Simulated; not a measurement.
Entries from a set of simulations; values are calculated unless marked as measured.

BAs (F-43m): the cell at rest. The structure is cubic, space group F-43m (No. 216). Conventional cell: a = 4.732 Å, b = 4.732 Å, c = 4.732 Å, α = 90.00°, β = 90.00°, γ = 90.00°. Nearest to B lie 4 As at 2.05 Å. As has 4 B at 2.05 Å nearest. Farther neighbours are not listed. The calculation used DFT LDA, scalar-relativistic, plane waves, PAW; PAW set soft_1, with cutoff 420 eV, 12×12×12 k-mesh, fixed occupations, PAW set soft 1 in one of its runs. The space group after relaxation (within 0.01 Å) is F-43m and the lattice constant a is 4.732 Å. The lattice constant b is 4.732 Å, the lattice constant c is 4.732 Å and the volume per atom is 13.2 Å³. The gap on the k-mesh is 1.11 eV. It took 3 runs, 6.6 s in all on 4 threads of Arm Neoverse V2, shared host (the runs of this entry). The forces vanish by symmetry and the pressure is 0.009 GPa, within the tolerances set. The cell now holds 13.24 Å³/atom. The relaxation keeps the symmetry of its start, so it says nothing on stability against lower symmetry. The PAW files were made for PBE and serve the other functionals too.

[Hosts, paths, dates, database ids (printed as entryN), source tags and the programs' standing remarks are cut or masked in the printed files.]
